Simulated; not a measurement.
# The substitutional impurity Si_Cd in CdS (F-43m) at charge −1, part 2 of 2

Wanted: the geometry of Si_Cd at charge −1 in CdS (F-43m), and the states that it brings. We take a cell of 54 host atoms with 1 Cd taken out and 1 Si put in.

Plane-wave PAW DFT, r2SCAN and PBEsol; relaxation and single points of a defect supercell at fixed charge in a uniform background.

So far: The structure; Relaxation, r2SCAN.

## 3. Single point

Level of this step: plane-wave PAW DFT, r2SCAN; single point of a charged defect supercell on the structure relaxed with r2SCAN; PAW set soft_1.

Defect states can disperse in a cell of this size, so the energy is taken again at a 2×2×2 shifted mesh, on the relaxed structure. This run also reports how far each state near the gap is spread, and the spin density at the nuclei.

The sampling is now a 2×2×2 shifted mesh.

File qm1_M1.point/input.yaml:

```yaml
crystal:
  checkpoint: "../qm1_M1.relax.run"
  host: checkpoint
total_charge: -1
basis:
  ecutwfc: 500
  xc_grid: 2
hamiltonian:
  xc: r2scan
  pseudopotentials: { kind: paw, paw: { folder: soft_1 } }
kpoints:
  mp_grid: { grid: [2, 2, 2], shift: [0.5, 0.5, 0.5] }
magnetization:
  spin_polarized: true
  initial_magnetization: 1
  spin_locking: { lock_magnetization: hard }
scf:
  occupations: { method: fermi_dirac, width: 0.01 }
  max_iter: 60
output:
  forces: true
  eigenvalues: true
  charged_corrections:
    epsilon: 6.49
    static_epsilon: 10.34
    defect_position: [0.666667, 0.333333, 0.666667]
  eigenstates: { localisation: true }
  populations: true
  efg: {}
checkpoint:
  read: "../qm1_M1.relax.run"
  write: "../qm1_M1.point.run"
  compress: false
  write_wavefunctions: false
  write_every: 100000
```

The run is started by

```sh
> dft run input.yaml --threads 4 --pin off --max-ram 15073MiB --backend cpu --events-out ev --progress --plain --runs-dir out
```

Numbers of over 12 decimals in the logs are rounded to 6 here.

What it wrote:

```text
[...]
crystal.checkpoint: the structure is that of <dir>, a `relax` run, at its step 8: its result, under r2scan at a charge of -1 e; 54 atoms read, 0 with a starting moment; crystal.structure_sha256 for this input is
Cd: output.efg is read without spin–orbit coupling, which moves field gradients at and beside such atoms by some per cent and up to a factor of two; PAW files take it under magnetization.noncollinear and magnetization.spin_orbit
[...]
Crystal: 54 atoms, lattice volume = 1371.338 Å³
Basis set: ecut = 500 eV, 34717 PW (Γ), exchange–correlation on 192×192×192 points (8 copies of the dense FFT grid, shifted against one another)
Bands: 413, of which v1, the nominal top of the filled ones, is band 344 counted from 1 (343 counted from 0)
Symmetry: 1 space group operations
[...]
k-points: 4 of 8 (time reversal used)
[...]
Stability of the state it starts from, as read at its close in the collinear treatment: not read, because the mixer in use, unlike msr1, does not test its closes by its own steps (another_mixer); its run was given moments
Starting moments: Σ|m| = 1 μB on 54 of 54 sites; this step starts from the density that it was given
[...]
SCF iter  12: F=-240102.210678 eV  HF=-240102.210678 eV  |F-HF|=7.86e-10  |Δ(HF+E_count)|=   1.79e-8  Δρ=5.15e-7 (↑5.15e-7 ↓4.68e-7)  dr2=1.26e-8  dr2_τ=1.56e-10  dr2_m=2.92e-10  M=1.000 μB ∫|m|=1.076 μB  ethr=5.52e-12  ⟨swp⟩=3.5  Hψ=8136  notcnv=0
SCF 1 converged in 12 iterations: F = -240102.210678 eV  dr2 = 1.26e-8
[...]
this state was not tested for a lower state beside it, because the mixer in use, unlike msr1, does not test its closes by its own steps (another_mixer; see scf.mixing.algorithm and scf.lower_state_search)
SCF converged after 12 iterations
Magnetization: 1.0000 μB (344.0000 up, 343.0000 down)
Absolute magnetization: 1.0855 μB (∫|ρ↑−ρ↓|, with the PAW one-centre terms)
[...]
Per-site moments (μB) at R_I (Å): [(0.0055449, 1.048069), (0.00735113, 1.046390), (0.00584187, 1.045390), [... 51 left out ...]
Free energy (F): -240102.210678 eV
[...]
Internal energy: -240102.210678 eV  (E = F + TS)
E sigma→0 (E₀):  -240102.210678 eV
Entropy (-TS):   -0.000000 eV (-0.000 meV/atom)
Fermi energy:    8.668985 (↑ 9.031356, ↓ 8.262231) eV
[...]
--- Forces (eV/Å), atoms counted from 1 ---
  atom   1  Cd     0.01490141     0.01017917     0.01504503
  atom   2  S      0.00428084    -0.02221082     0.00446012
  [... 8 atoms left out ...]
  atom  11  Cd    -0.03571005    -0.02482187    -0.02350703
  [... 10 atoms left out ...]
  atom  22  S     -0.24991438    -0.24457206    -0.24546972
  [... 1 atom left out ...]
  atom  24  S      0.16968557     0.17241069    -0.26852924
  [... 3 atoms left out ...]
  atom  28  S      0.17319986    -0.26723437     0.17243924
  atom  29  Cd    -0.03730281     0.05585405     0.05538027
  [... 10 atoms left out ...]
  atom  40  S     -0.27336485     0.17254918     0.17364482
  atom  41  Cd     0.05743785    -0.03648055     0.05708895
  [... 1 atom left out ...]
  atom  43  Cd    -0.02262379    -0.02252423    -0.03524358
  [... 1 atom left out ...]
  atom  45  Cd     0.05653225     0.05829179    -0.03595271
  [... 1 atom left out ...]
  atom  47  Si     0.13625161     0.12577845     0.12429521
  [... 7 atoms left out ...]
  max |Σ_I F_I| component: 2.73e-3 eV/Å
--- PAW observables at the nuclei: V_zz in 10²¹ V/m², potentials from the cell's mean, atoms counted from 1 ---
  [... 20 lines on atoms farther from the defect left out ...]
  atom  11  Cd V_zz =    +0.966516   η = 0.0909   by run symmetry: allowed
            electrostatic potential = -7703.924262 V   contact ρ = 1092710.523257 e/Å³   contact ρ_s (e/Å³): all electrons +1.862089, valence +1.847675
  [... 20 lines on atoms farther from the defect left out ...]
  atom  22  S  V_zz =    +7.229809   η = 0.0018   by run symmetry: allowed
[...]
atom  24  S  V_zz =    +1.032416   η = 0.0447   by run symmetry: allowed
[...]
atom  28  S  V_zz =    +1.088483   η = 0.0384   by run symmetry: allowed
[...]
atom  29  Cd V_zz =    +4.137249   η = 0.7649   by run symmetry: allowed
[...]
atom  40  S  V_zz =    +1.387568   η = 0.0100   by run symmetry: allowed
[...]
atom  41  Cd V_zz =    +4.092851   η = 0.7449   by run symmetry: allowed
[...]
atom  43  Cd V_zz =    +0.780043   η = 0.4966   by run symmetry: allowed
[...]
atom  45  Cd V_zz =    +4.088860   η = 0.7349   by run symmetry: allowed
[...]
atom  47  Si V_zz =    -1.430485   η = 0.0482   by run symmetry: allowed
[...]
--- Charged-cell corrections in eV (Makov–Payne, q = -1.000 e, ε = 6.490 of the electrons, 10.340 with the ions) ---
[...]
E_corr1          = +0.288404  (monopole, q²α_M/2εL)
  F Makov-Payne    = n/a  (the rows are of the electrons' constant alone; dft place-levels tells what screens the charge)
[...]
--- Band table (eV; the first three rows and the last of 8) ---
[...]
[... further k-points left out ...]
--- Löwdin populations: 54 sites ---
  site symbol       q [e]    m [muB]
     0     Cd     18.7297     0.0226
     1      S      7.1170     0.0082
  [... 8 atoms left out ...]
    10     Cd     18.7354     0.0175
  [... 10 atoms left out ...]
    21      S      6.7828     0.0134
  [... 1 atom left out ...]
    23      S      6.8760     0.0337
  [... 3 atoms left out ...]
    27      S      6.8748     0.0335
    28     Cd     18.7513     0.0235
  [... 10 atoms left out ...]
    39      S      6.8685     0.0326
    40     Cd     18.7509     0.0227
  [... 1 atom left out ...]
    42     Cd     18.7347     0.0168
  [... 1 atom left out ...]
    44     Cd     18.7509     0.0225
  [... 1 atom left out ...]
    46     Si      3.7082     0.0759
  [... 7 atoms left out ...]
  spilling = 0.007301 (of n_electrons = 687.000000)
```

The job ended after 11 min (4 threads of Arm Neoverse V2, shared host; peak memory 13 GiB; 39 min of CPU time).

In the SCF lines HF is the Harris–Foulkes energy and dr2 the Hartree energy of the density residual, in eV; the loop may stop once dr2 is under the threshold and the program's other checks hold. Hψ counts applications of the Hamiltonian.

Under r2SCAN at a 2×2×2 shifted mesh the largest force component on this structure is 0.27 eV/Å, so it isn't at rest in these settings.

From eigenstates.tsv, first k-point; energies on the run's zero. The participation number counts the atoms that a state is spread over, of 54; bands count from 0.

```tsv
spin	band	energy (eV)	occupation	participation	largest share on	share
down	337	5.650	1.00	36.3	S48	0.05
down	338	5.770	1.00	36.6	S12	0.04
down	339	5.770	1.00	36.5	S32	0.04
down	340	6.097	1.00	35.8	S50	0.04
down	341	6.097	1.00	35.9	S18	0.04
down	342	7.645	1.00	13.7	Si47	0.18
down	343	8.446	0.00	35.4	Si47	0.09
down	344	9.308	0.00	34.4	Si47	0.07
down	345	9.523	0.00	39.0	Si47	0.05
down	346	9.571	0.00	25.9	Si47	0.12
down	347	9.575	0.00	26.0	Si47	0.12
up	338	5.755	1.00	36.5	S12	0.04
up	339	5.755	1.00	36.4	S32	0.05
up	340	6.082	1.00	35.8	S50	0.04
up	341	6.082	1.00	35.8	S18	0.04
up	342	7.546	1.00	11.7	Si47	0.20
up	343	8.368	1.00	38.7	Si47	0.08
up	344	9.271	0.00	32.9	Si47	0.07
up	345	9.484	0.00	38.7	Si47	0.05
up	346	9.549	0.00	26.7	Si47	0.11
up	347	9.551	0.00	26.8	Si47	0.11
up	348	9.751	0.00	38.3	Cd21	0.08
```

Löwdin populations of the atoms near the centre, and their excess over far atoms of the same element, which can also hold differences between inequivalent host sites (the log counts sites from 0):

```tsv
atom	distance from the centre (Å)	electrons	excess
Si47	0.32	3.708	-
S22	2.02	6.783	-0.337
S40	2.53	6.869	-0.251
S24	2.56	6.876	-0.244
S28	2.56	6.875	-0.245
Cd41	4.01	18.751	0.020
Cd45	4.02	18.751	0.020
Cd29	4.02	18.751	0.020
```

The atoms' spheres hold 0.49 of the 1 μB, none over 0.04 μB.

Contact couplings A = (2/3) μ0 ge μB gN μN ρs / (2S h), for each element's most abundant magnetic isotope:

```tsv
atom	isotope	distance from the centre (Å)	contact spin density (e/Å³)	A (MHz)
Cd19	111Cd	5.91	2.13	-300.4
Cd33	111Cd	5.92	2.13	-300.3
Cd3	111Cd	5.91	2.12	-299.1
Cd29	111Cd	4.02	2.09	-294.5
Cd23	111Cd	7.15	2.04	-287.1
Cd27	111Cd	7.15	2.03	-286.3
Cd39	111Cd	7.15	2.01	-283.3
Cd41	111Cd	4.01	2.01	-283.1
Cd31	111Cd	5.86	2.00	-282.1
Cd1	111Cd	5.85	2.00	-281.8
```

## 4. Single point, PBEsol

PBEsol on the same structure is run to see how far the result rests on the functional, though not on the errors that semilocal functionals share. This run also reports how far each state near the gap is spread, and the spin density at the nuclei.

qm1_M1.pbesol/input.yaml, as its differences from qm1_M1.point/input.yaml of step 3:

```diff
@@ -5,7 +5,7 @@
 basis:
-  ecutwfc: 500
+  ecutwfc: 420
   xc_grid: 2
 hamiltonian:
-  xc: r2scan
-  pseudopotentials: { kind: paw, paw: { folder: soft_1 } }
+  xc: pbesol
+  pseudopotentials: { kind: paw, paw: { folder: soft_1 }, xc_functional: pbe }
 kpoints:
@@ -30,4 +30,3 @@
 checkpoint:
-  read: "../qm1_M1.relax.run"
-  write: "../qm1_M1.point.run"
+  write: "../qm1_M1.pbesol.run"
   compress: false
```

What it wrote:

```text
[...]
Crystal: 54 atoms, lattice volume = 1371.338 Å³
Basis set: ecut = 420 eV, 26813 PW (Γ), exchange–correlation on 180×180×180 points (8 copies of the dense FFT grid, shifted against one another)
Bands: 413, of which v1, the nominal top of the filled ones, is band 344 counted from 1 (343 counted from 0)
Symmetry: 1 space group operations
[...]
k-points: 4 of 8 (time reversal used)
[...]
Starting moments: Σ|m| = 1 μB on 54 of 54 sites
[...]
SCF iter  10: F=-237324.211846 eV  HF=-237324.211846 eV  |F-HF|=4.24e-8  |Δ(HF+E_count)|=   2.13e-7  Δρ=7.82e-7 (↑7.82e-7 ↓7.56e-7)  dr2=4.84e-8  dr2_m=8.66e-11  M=1.000 μB ∫|m|=1.017 μB  ethr=1.46e-11  ⟨swp⟩=14.5  Hψ=20185  notcnv=0
SCF 1 converged in 10 iterations: F = -237324.211846 eV  dr2 = 4.84e-8
[...]
SCF converged after 10 iterations
[...]
E_corr1          = +0.288404  (monopole, q²α_M/2εL)
[...]
--- Band table (eV; the first three rows and the last of 8) ---
[...]
[... further k-points left out ...]
--- Löwdin populations: 54 sites ---
  site symbol       q [e]    m [muB]
     0     Cd     18.7777     0.0221
     1      S      7.0529     0.0087
  [... 8 atoms left out ...]
    10     Cd     18.7845     0.0148
  [... 10 atoms left out ...]
    21      S      6.7285     0.0200
  [... 1 atom left out ...]
    23      S      6.8148     0.0360
  [... 3 atoms left out ...]
    27      S      6.8137     0.0358
    28     Cd     18.7990     0.0184
  [... 10 atoms left out ...]
    39      S      6.8079     0.0348
    40     Cd     18.7987     0.0178
  [... 1 atom left out ...]
    42     Cd     18.7839     0.0143
  [... 1 atom left out ...]
    44     Cd     18.7986     0.0177
  [... 1 atom left out ...]
    46     Si      3.7262     0.0758
  [... 7 atoms left out ...]
  spilling = 0.007960 (of n_electrons = 687.000000)
[key lines of the parts left out:]
Magnetization: 1.0000 μB (344.0000 up, 343.0000 down)
Free energy (F): -237324.211846 eV
Fermi energy:    8.346961 (↑ 8.697630, ↓ 8.009649) eV
```

Run time: 5.6 min. Hardware: 4 threads; peak memory 10 GiB.

Under PBEsol at a 2×2×2 shifted mesh the largest force component on this structure is 0.30 eV/Å, so it isn't at rest in these settings.

The atoms' spheres hold 0.49 of the 1 μB, none over 0.04 μB.

Isotropic hyperfine couplings from the contact spin densities (Fermi contact term with core polarisation, no dipolar part), the largest:

```tsv
atom	isotope	distance from the centre (Å)	contact spin density (e/Å³)	A (MHz)
Cd19	111Cd	5.91	1.97	-277.7
Cd33	111Cd	5.92	1.97	-277.5
Cd3	111Cd	5.91	1.96	-276.3
Cd31	111Cd	5.86	1.88	-265.5
Cd1	111Cd	5.85	1.88	-265.0
```

From the caveats of place-levels on the r2SCAN run of this state at a 2×2×2 shifted mesh, each cut to its opening words:

- charge −1 (1 μB): how wide its charge is, is not read beside other atoms or cores, and a band state would take no correction
- charge −1 (1 μB): a band-filling correction moves a carrier to the host's band edge, which changes its energy by -1.161 eV
- charge −1 (1 μB): its moments are held at its close (magnetization.spin_locking), by a field of 0.223 eV a Bohr magneton, and its energy and levels are of the state that this [...]
- charge −1 (1 μB): flagged: stability check not made

## 5. Summary of results

| Item | Value |
| --- | --- |
| charge | −1 |
| total moment | 1.00 μB, locked in the input |
| energy gained in the first finished relaxation of this state as set up | 0.63 eV, from the randomly displaced start |
| largest displacement from the ideal sites (r2SCAN) | 0.52 Å |
| neighbours of Si47 (r2SCAN) | S 2.34, S 2.47, S 2.48, S 2.48, Cd 3.90, Cd 3.90, Cd 3.90 Å |
| move of Si47 off its site | 0.31 Å |
| states at the filling edge (r2SCAN, 2×2×2 shifted mesh) | highest filled above lowest empty |
| states at the filling edge (PBEsol, 2×2×2 shifted mesh) | highest filled above lowest empty |

What this shows: At charge −1 the cell relaxes by 0.63 eV from its start (a figure that depends in part on that start) in its first finished relaxation; after the last one (r2SCAN) atoms stand up to 0.52 Å from the ideal sites. place-levels (r2SCAN) holds charge −1 at 1 μB, and puts (0/−1) at 2.25 eV (with band filling) above the valence top, with a gap of 1.54 eV. The energy fell by 0.634 eV from the randomly displaced start; against the sites as typed, S22 ends farthest off, by 0.52 Å, once the mean shift is taken out. Under r2SCAN at a 2×2×2 shifted mesh the largest force component on this structure is 0.27 eV/Å, so it isn't at rest in these settings. Against a neutral run at the same places, place-levels reads the difference in charge as wide (4.05 Å where it is widest against the cell, wide from 1.76 Å); the carrier so read can be that of either run. Under r2SCAN at a 2×2×2 shifted mesh, the highest filled level lies above the lowest empty one, over k-points or spin channels, under a smearing of 0.01 eV. Under r2SCAN at a 2×2×2 shifted mesh, the place-levels run that reads this state adds a band-filling term of -1.16 eV, which it does where it finds carriers beyond a band edge of the host. Under r2SCAN the spin or a carrier reads as spread out; as far as it is, those hyperfine couplings shrink as the cell grows and aren't those of a centre alone. Under PBEsol at a 2×2×2 shifted mesh, the highest filled level lies above the lowest empty one, over k-points or spin channels, under a smearing of 0.01 eV. Keep in mind (r2SCAN results): r2SCAN makes the gap too small and tends to spread out bound carriers; spin–orbit coupling, which can matter with heavy atoms, is left out; force components of up to 0.27 eV/Å remain in a run at the final settings.

[Logs are printed without paths, hosts, clocks, repeated set-up lines and the standing remarks that a program may print on its own settings, such as how far it seeks lower states.]

[Hosts, paths, dates, database ids (printed as entryN), source tags and the programs' standing remarks are cut or masked in the printed files.]

[A defect's name tells the site on which it was built; relaxed atoms can leave that site.]

[For some hosts the program warned that the k-mesh of the response run may be too coarse for force constants and the static dielectric constant; such warnings are not shown here.]
